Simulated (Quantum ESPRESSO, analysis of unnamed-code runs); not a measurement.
# Al2ZnS4 (Fd-3m):H_i (0), modes by finite differences (Quantum ESPRESSO)

Aim: the highest vibrational modes at H_i in Al2ZnS4 (Fd-3m), charge 0, from forces under small displacements. Model: a cell of 56 host atoms with 1 H put in.

Method: Quantum ESPRESSO plane-wave DFT, PBEsol, GBRV 1.5 PBEsol potentials; relaxation and finite-displacement force constants of a defect supercell, in Quantum ESPRESSO 7.5.

**1. Set-up**

The cell holds 57 atoms: 16 Al, 8 Zn, 32 S and 1 H. Cell: a = 9.972 Å, b = 9.972 Å, c = 9.972 Å, α = 90.0°, β = 90.0°, γ = 90.0°. It derives from Al2ZnS4. Nearest the centre at fractional (0.317, 0.683, 0.683): H57 at 0.01 Å, S26 at 1.17 Å, Zn18 at 1.18 Å, S34 at 2.90 Å, S50 at 2.93 Å, S54 at 2.93 Å, Al12 at 3.16 Å, Al1 at 3.17 Å.

The host's cell was relaxed beforehand at this level; the supercell's shortest repeat is 10.0 Å, and it is sampled at the zone centre.

**2. Relaxation**

Harmonic modes want a structure without forces; the start is slightly displaced and has no symmetry.

File pw.in:

```
&CONTROL
  calculation = 'relax'
  prefix = 'pwscf'
  outdir = './tmp'
  pseudo_dir = './pseudo'
  tprnfor = .true.
  disk_io = 'low'
  nstep = 90
  forc_conv_thr = 0.00047
  etot_conv_thr = 0.0001
/
&SYSTEM
  ibrav = 0
  A = 9.97230979
  nat = 57
  ntyp = 4
  ecutwfc = 45
  ecutrho = 360
  nbnd = 209
  occupations = 'smearing'
  smearing = 'fd'
  degauss = 0.00073499
  nspin = 2
  starting_magnetization(1) = 0.1667
  starting_magnetization(2) = 0.025
  starting_magnetization(3) = 0.0833
  starting_magnetization(4) = 0.5
  tot_magnetization = 1
  nosym = .true.
/
&ELECTRONS
  conv_thr = 6d-08
  electron_maxstep = 100
  mixing_beta = 0.3
/
&IONS
  ion_dynamics = 'bfgs'
/
ATOMIC_SPECIES
Al    26.9815 al_pbesol_v1.uspp.F.UPF
Zn    65.3800 zn_pbesol_v1.uspp.F.UPF
S     32.0600 s_pbesol_v1.4.uspp.F.UPF
H      1.0080 h_pbesol_v1.4.uspp.F.UPF
CELL_PARAMETERS alat
   1.0000000001    0.0000000000    0.0000000000
   0.0000000000    1.0000000001    0.0000000000
   0.0000000000    0.0000000000    1.0000000001
ATOMIC_POSITIONS alat
Al     0.3750018504    0.3754493626    0.6245876515
Al     0.3736604029    0.8743161002    0.1235083999
Al     0.8750904660    0.3770159050    0.1242596402
Al     0.8740667034    0.8757368034    0.6255368170
Al     0.3751585605    0.1236004225    0.8749560005
Al     0.3760458508    0.6229780795    0.3743116704
Al     0.8721402473    0.1230603224    0.3722297265
Al     0.8746463842    0.6230935513    0.8754080265
Al     0.1252357795    0.1247188250    0.6212143780
Al     0.1241897170    0.6249270466    0.1251704354
Al     0.6226984233    0.1242813802    0.1235281458
Al     0.6237833753    0.6265957667    0.6237853346
Al     0.1249510820    0.3763302684    0.8741221687
Al     0.1248319818    0.8751661564    0.3750959384
Al     0.6231573139    0.3751145275    0.3770438948
Al     0.6226728391    0.8762926535    0.8751795282
Zn     0.2490351227    0.2530089567    0.2511465645
Zn     0.2481960716    0.7501120848    0.7508674364
Zn     0.7497160406    0.2510272098    0.7498999470
Zn     0.7510036505    0.7521637755    0.2489836925
Zn     0.0003055540   -0.0006968911    0.0001914327
Zn    -0.0017857365    0.4991286348    0.4997048889
Zn     0.5013518893    0.0017226029    0.4980091958
Zn     0.4988047268    0.5009730496   -0.0029969282
S      0.3834004981    0.1157564774    0.1177935710
S      0.3851341593    0.6154106301    0.6153484141
S      0.8837208469    0.1181944527    0.6152589929
S      0.8836403967    0.6164331652    0.1157211543
S      0.3656060699    0.3642270771    0.8658854878
S      0.3652355986    0.8676568666    0.3668851708
S      0.8658665020    0.3669081733    0.3653915980
S      0.8674853897    0.8658946962    0.8667803213
S      0.3821554655    0.3846186461    0.3815578444
S      0.3810357113    0.8836391986    0.8827435424
S      0.8843439446    0.3874736665    0.8828461331
S      0.8831586679    0.8844061435    0.3848387554
S      0.3656374741    0.1337874337    0.6351538072
S      0.3666848448    0.6325423679    0.1339780851
S      0.8659558952    0.1325110680    0.1344880278
S      0.8646123098    0.6355593357    0.6343871086
S      0.1342315186    0.3650138137    0.6339187782
S      0.1310922467    0.8642009944    0.1346429579
S      0.6308954708    0.3671762569    0.1314707696
S      0.6352354466    0.8646310509    0.6352689181
S      0.1342941591    0.1317855335    0.8677817439
S      0.1362657525    0.6339982055    0.3654908026
S      0.6338567207    0.1326303969    0.3675552738
S      0.6332805879    0.6340201881    0.8647095693
S      0.1149610957    0.3821752725    0.1177936528
S      0.1156710399    0.8855500876    0.6159228555
S      0.6148583155    0.3836057935    0.6150601331
S      0.6159147849    0.8835327188    0.1154516812
S      0.1138292091    0.1146891836    0.3865851576
S      0.1148931675    0.6143172820    0.8846045766
S      0.6180195827    0.1137157205    0.8837835308
S      0.6149521017    0.6132539491    0.3852026331
H      0.3171527365    0.6829194604    0.6816803994
K_POINTS gamma
```

Launch:

```sh
> OMP_NUM_THREADS=1 mpirun -n 4 pw.x -in pw.in > pw.out
```

Output:

```text
[shortened: banners, details of potentials and solvers, and blank lines are left out]
     gamma-point specific algorithms are used
     one sub-group per band group will be used
     scalapack distributed-memory algorithm (size of sub-group:  2*  2 procs)
     bravais-lattice index     =            0
     lattice parameter (alat)  =      18.8449  a.u.
     unit-cell volume          =    6692.4307 (a.u.)^3
     number of atoms/cell      =           57
     number of atomic types    =            4
     number of electrons       =       401.00 (up: 201.00, down: 200.00)
     number of Kohn-Sham states=          209
     kinetic-energy cutoff     =      45.0000  Ry
     charge density cutoff     =     360.0000  Ry
     scf convergence threshold =      6.0E-08
     mixing beta               =       0.3000
     number of iterations used =            8  plain     mixing
     energy convergence thresh.=      1.0E-04
     force convergence thresh. =      4.7E-04
     Exchange-correlation= SLA  PW   PSX  PSC
                           (   1   4  10   8   0   0   0)
     nstep                     =           90
     crystal axes: (cart. coord. in units of alat)
               a(1) = (   1.000000   0.000000   0.000000 )
               a(2) = (   0.000000   1.000000   0.000000 )
               a(3) = (   0.000000   0.000000   1.000000 )
     PseudoPot. # 1 for Al read from file:
     al_pbesol_v1.uspp.F.UPF
     Pseudo is Ultrasoft + core correction, Zval =  3.0
[...]
PseudoPot. # 2 for Zn read from file:
     zn_pbesol_v1.uspp.F.UPF
     Pseudo is Ultrasoft, Zval = 20.0
[...]
PseudoPot. # 3 for S  read from file:
     s_pbesol_v1.4.uspp.F.UPF
     Pseudo is Ultrasoft + core correction, Zval =  6.0
[...]
PseudoPot. # 4 for H  read from file:
     h_pbesol_v1.4.uspp.F.UPF
     Pseudo is Ultrasoft, Zval =  1.0
     atomic species   valence    mass     pseudopotential
     Al                3.00    26.98150     Al( 1.00)
     Zn               20.00    65.38000     Zn( 1.00)
     S                 6.00    32.06000     S ( 1.00)
     H                 1.00     1.00800     H ( 1.00)
     Starting magnetic structure
     atomic species   magnetization
     Al              0.167
     Zn              0.025
     S               0.083
     H               0.500
     No symmetry found
     site n.     atom                  positions (alat units)
         1        Al     tau(   1) = (   0.3750019   0.3754494   0.6245877  )
         2        Al     tau(   2) = (   0.3736604   0.8743161   0.1235084  )
         3        Al     tau(   3) = (   0.8750905   0.3770159   0.1242596  )
         4        Al     tau(   4) = (   0.8740667   0.8757368   0.6255368  )
[...]
number of k points=     1  Fermi-Dirac smearing, width (Ry)=  0.0007
                       cart. coord. in units 2pi/alat
        k(    1) = (   0.0000000   0.0000000   0.0000000), wk =   1.0000000
     Dense  grid:   386049 G-vectors     FFT dimensions: ( 120, 120, 120)
     Smooth grid:   136497 G-vectors     FFT dimensions: (  81,  81,  81)
     Generating pointlists ...
     new r_m :   0.0970 (alat units)  1.8277 (a.u.) for type    1
     new r_m :   0.0489 (alat units)  0.9216 (a.u.) for type    2
     new r_m :   0.0481 (alat units)  0.9058 (a.u.) for type    3
     new r_m :   0.0481 (alat units)  0.9058 (a.u.) for type    4
     starting charge     400.9601, renormalised to     401.0000
     Self-consistent Calculation
     iteration #  1     ecut=    45.00 Ry     beta= 0.30
     total energy              =   -4569.38623567 Ry
     estimated scf accuracy    <       3.15418449 Ry
     total magnetization       =     1.00 Bohr mag/cell
     absolute magnetization    =     1.66 Bohr mag/cell
     iteration #  2     ecut=    45.00 Ry     beta= 0.30
     total energy              =   -4569.68138661 Ry
     estimated scf accuracy    <       0.64465824 Ry
     total magnetization       =     1.00 Bohr mag/cell
[...]
[... 129 further cycles ...]
[...]
iteration #  6     ecut=    45.00 Ry     beta= 0.30
     total energy              =   -4570.11375534 Ry
     estimated scf accuracy    <          1.3E-09 Ry
     total magnetization       =     1.00 Bohr mag/cell
     absolute magnetization    =     1.10 Bohr mag/cell
     iteration #  7     ecut=    45.00 Ry     beta= 0.30
     Magnetic moment per site  (integrated on atomic sphere of radius R)
     atom   1 (R=0.095)  charge=  0.8175  magn=  0.0025
     atom   2 (R=0.095)  charge=  0.8127  magn=  0.0027
     atom   3 (R=0.095)  charge=  0.8093  magn=  0.0014
     atom   4 (R=0.095)  charge=  0.8128  magn=  0.0027
[...]
End of self-consistent calculation
 ------ SPIN UP ------------
          k = 0.0000 0.0000 0.0000 ( 17025 PWs)   bands (ev):
  -118.3209-118.1675-118.1586-118.1581-118.1581-118.0262-118.0261-118.0258
   -72.6993 -72.6162 -72.6160 -72.4976 -72.4953 -72.4952 -72.4888 -72.4882
   -72.4882 -72.4876 -72.4870 -72.4869 -72.4858 -72.4854 -72.4853 -72.3580
   -72.3577 -72.3576 -72.3547 -72.3547 -72.3544 -72.3503 -72.3502 -72.3500
    -7.4677  -6.9193  -6.6346  -6.6343  -6.5817  -6.5796  -6.5791  -5.9664
[...]
10.8445
 ------ SPIN DOWN ----------
          k = 0.0000 0.0000 0.0000 ( 17025 PWs)   bands (ev):
  -118.3103-118.1662-118.1581-118.1576-118.1575-118.0242-118.0241-118.0239
   -72.6737 -72.6095 -72.6094 -72.4961 -72.4941 -72.4940 -72.4881 -72.4876
   -72.4875 -72.4870 -72.4864 -72.4863 -72.4852 -72.4848 -72.4847 -72.3554
   -72.3551 -72.3549 -72.3521 -72.3520 -72.3517 -72.3467 -72.3466 -72.3464
    -7.4360  -6.8317  -6.6188  -6.6187  -6.5759  -6.5755  -6.5750  -5.9189
[...]
10.8574
     the spin up/dw Fermi energies are     8.5536    6.9144 ev
!    total energy              =   -4570.11375534 Ry
     estimated scf accuracy    <          3.4E-10 Ry
     smearing contrib. (-TS)   =      -0.00000000 Ry
     internal energy E=F+TS    =   -4570.11375534 Ry
     The total energy is F=E-TS. E is the sum of the following terms:
     one-electron contribution =   -4093.05230711 Ry
     hartree contribution      =    2202.89411435 Ry
     xc contribution           =    -673.29981395 Ry
     ewald contribution        =   -2006.65574862 Ry
     total magnetization       =     1.00 Bohr mag/cell
     absolute magnetization    =     1.10 Bohr mag/cell
     convergence has been achieved in   7 iterations
     Forces acting on atoms (cartesian axes, Ry/au):
     atom    1 type  1   force =    -0.00013888   -0.00007144    0.00015580
     atom    2 type  1   force =     0.00007176   -0.00009396    0.00001973
     atom    3 type  1   force =     0.00037324    0.00017197   -0.00012197
     atom    4 type  1   force =     0.00002723   -0.00019463    0.00001253
[...]
Total force =     0.002705     Total SCF correction =     0.000043
     Energy error            =      1.7E-05 Ry
     Gradient error          =      6.0E-04 Ry/Bohr
     number of scf cycles    =  17
     number of bfgs steps    =  16
     energy             old  =   -4570.1137384408 Ry
     energy             new  =   -4570.1137553399 Ry
     CASE: energy            _new < energy            _old
     new trust radius        =       0.0026006389 bohr
     new conv_thr            =       0.0000000006 Ry
ATOMIC_POSITIONS (alat)
Al               0.3779751219        0.3646674551        0.6213697880
Al               0.3753771158        0.8773663473        0.1273426945
Al               0.8748164875        0.3748600499        0.1243019033
Al               0.8719707783        0.8776103373        0.6238700825
[...]
Generating pointlists ...
     Self-consistent Calculation
     iteration #  1     ecut=    45.00 Ry     beta= 0.30
     total energy              =   -4570.11376594 Ry
     estimated scf accuracy    <       0.00000321 Ry
     total magnetization       =     1.00 Bohr mag/cell
     absolute magnetization    =     1.10 Bohr mag/cell
     iteration #  2     ecut=    45.00 Ry     beta= 0.30
     total energy              =   -4570.11376638 Ry
     estimated scf accuracy    <       0.00000068 Ry
     total magnetization       =     1.00 Bohr mag/cell
[...]
iteration #  6     ecut=    45.00 Ry     beta= 0.30
     total energy              =   -4570.11376645 Ry
     estimated scf accuracy    <          1.5E-09 Ry
     total magnetization       =     1.00 Bohr mag/cell
     absolute magnetization    =     1.10 Bohr mag/cell
     iteration #  7     ecut=    45.00 Ry     beta= 0.30
     Magnetic moment per site  (integrated on atomic sphere of radius R)
     atom   1 (R=0.095)  charge=  0.8177  magn=  0.0025
     atom   2 (R=0.095)  charge=  0.8128  magn=  0.0027
     atom   3 (R=0.095)  charge=  0.8092  magn=  0.0014
     atom   4 (R=0.095)  charge=  0.8129  magn=  0.0027
[...]
End of self-consistent calculation
 ------ SPIN UP ------------
          k = 0.0000 0.0000 0.0000 ( 17025 PWs)   bands (ev):
  -118.3217-118.1665-118.1586-118.1582-118.1579-118.0265-118.0262-118.0260
   -72.7000 -72.6170 -72.6169 -72.4966 -72.4943 -72.4942 -72.4887 -72.4883
   -72.4880 -72.4876 -72.4872 -72.4868 -72.4857 -72.4854 -72.4852 -72.3582
   -72.3578 -72.3577 -72.3551 -72.3548 -72.3546 -72.3506 -72.3504 -72.3502
    -7.4680  -6.9196  -6.6344  -6.6341  -6.5811  -6.5802  -6.5799  -5.9664
[...]
10.8448
 ------ SPIN DOWN ----------
          k = 0.0000 0.0000 0.0000 ( 17025 PWs)   bands (ev):
  -118.3112-118.1652-118.1580-118.1577-118.1574-118.0245-118.0243-118.0241
   -72.6745 -72.6104 -72.6103 -72.4951 -72.4931 -72.4930 -72.4880 -72.4877
   -72.4874 -72.4870 -72.4866 -72.4862 -72.4851 -72.4848 -72.4846 -72.3556
   -72.3552 -72.3551 -72.3524 -72.3522 -72.3519 -72.3471 -72.3468 -72.3467
    -7.4363  -6.8322  -6.6188  -6.6186  -6.5761  -6.5758  -6.5752  -5.9190
[...]
10.8577
     the spin up/dw Fermi energies are     8.5535    6.9146 ev
!    total energy              =   -4570.11376645 Ry
     estimated scf accuracy    <          2.1E-10 Ry
     smearing contrib. (-TS)   =      -0.00000000 Ry
     internal energy E=F+TS    =   -4570.11376645 Ry
     The total energy is F=E-TS. E is the sum of the following terms:
     one-electron contribution =   -4093.02497376 Ry
     hartree contribution      =    2202.87996099 Ry
     xc contribution           =    -673.30009113 Ry
     ewald contribution        =   -2006.66866255 Ry
     total magnetization       =     1.00 Bohr mag/cell
     absolute magnetization    =     1.10 Bohr mag/cell
     convergence has been achieved in   7 iterations
     Forces acting on atoms (cartesian axes, Ry/au):
     atom    1 type  1   force =    -0.00018256   -0.00021680    0.00015099
     atom    2 type  1   force =    -0.00000683   -0.00010002   -0.00001468
     atom    3 type  1   force =     0.00023831    0.00006517   -0.00002090
     atom    4 type  1   force =     0.00018685   -0.00010651    0.00008034
[...]
Total force =     0.002149     Total SCF correction =     0.000036
     Energy error            =      1.1E-05 Ry
     Gradient error          =      4.3E-04 Ry/Bohr
     bfgs converged in  18 scf cycles and  17 bfgs steps
     (criteria: energy <  1.0E-04 Ry, force <  4.7E-04 Ry/Bohr)
     End of BFGS Geometry Optimization
     Final energy             =   -4570.1137664472 Ry
Begin final coordinates
ATOMIC_POSITIONS (alat)
Al               0.3779751219        0.3646674551        0.6213697880
Al               0.3753771158        0.8773663473        0.1273426945
Al               0.8748164875        0.3748600499        0.1243019033
Al               0.8719707783        0.8776103373        0.6238700825
[...]
End final coordinates
   JOB DONE.
```

Wall time 31 min (4 MPI ranks of Arm Neoverse V1, shared host); peak memory 2.5 GiB.

(Continued in part 2 of 2.)

[Logs are printed without paths, hosts, clocks, repeated set-up lines and the standing remarks that a program may print on its own settings, such as how far it seeks lower states.]

[Hosts, paths, dates, database ids (printed as entryN), source tags and the programs' standing remarks are cut or masked in the printed files.]
